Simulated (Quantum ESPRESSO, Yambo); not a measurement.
A series of runs on BN (P6_3mc).

The database entry behind the starting cell has ideal inner coordinates that were not refined, so it need not match the best structure at ambient conditions.

```
B N
1.0
     2.53600    0.00000    0.00000
    -1.26800    2.19624    0.00000
     0.00000    0.00000    4.19900
B N
2 2
Direct
  0.66667 0.33333 0.00000
  0.33333 0.66667 0.50000
  0.66667 0.33333 0.37500
  0.33333 0.66667 0.87500
```

The cell and positions come from the Crystallography Open Database and are kept as given unless a step says otherwise. This is not the form that BN usually takes at ambient conditions.

G0W0 on PBE (6×6×4 mesh, Godby-Needs plasmon pole) with the screening cutoff raised and the other setting held. Program: Yambo 5.3.0.

```tsv
run	1000 × cutoff^(−3/2) (eV^(−3/2))	G0W0 gap (eV)
77 bands, screening to 442.2 eV	0.1075	6.731
77 bands, screening to 353.7 eV	0.1503	6.726
77 bands, screening to 285.7 eV	0.2071	6.719
77 bands, screening to 88.4 eV	1.203	6.397
```

**Question.** Fit the values against 1000 × cutoff^(−3/2) by a straight line and predict the withheld run, 77 bands, screening to 142.9 eV (1000 × cutoff^(−3/2) = 0.5854). How good is the prediction?

Least squares: the means are x = 0.417 and y = 6.643 eV; Σ(x − x̄)(y − ȳ) = -0.2586 and Σ(x − x̄)² = 0.829, so the slope is -0.312.

G0W0: 6.774 −0.3120 x eV, with an r.m.s. residual of 0.007 eV. It predicts 6.591 eV; the run gave 6.630 eV, a miss of +0.039 eV, 12 % of the range of the series. The form holds roughly.

With all rows in place the slope between neighbours lies between -0.376 and -0.1186, so the series is no line and its intercept is not to be trusted; the two rows nearest to it give 6.744 eV.

Bands and cutoff are coupled, so one setting never gives the basis limit.

Limits: not at the basis limit; coarse k mesh.

Wall times in the study that this comes from, which may hold more runs than are used here (PBE, BN, 4 atoms, cutoff 72 Ry), all on 4 MPI ranks of Arm Neoverse V1, shared host:

| program | run | k-mesh | bands | wall time |
| --- | --- | --- | --- | --- |
| Quantum ESPRESSO's pw.x | SCF | 9×9×6 | – | 6.6 s |
| Quantum ESPRESSO's pw.x | states at fixed density | 6×6×4 | 283 | 42 s |

Each time is that of one step. Some steps read the files of earlier runs, which need not all be listed here.

[Paths, hosts, dates, memory and timing lines, banners, echoed tables and standing remarks are left out of the program output.]

[Logs are printed without paths, hosts, clocks, repeated set-up lines and the standing remarks that a program may print on its own settings, such as how far it seeks lower states.]

[Runs of the session that timed out or met a known fault of the program may be left out.]

[Hosts, paths, dates, database ids (printed as entryN), source tags and the programs' standing remarks are cut or masked in the printed files.]

[This study's Quantum ESPRESSO runs used version 7.5.]
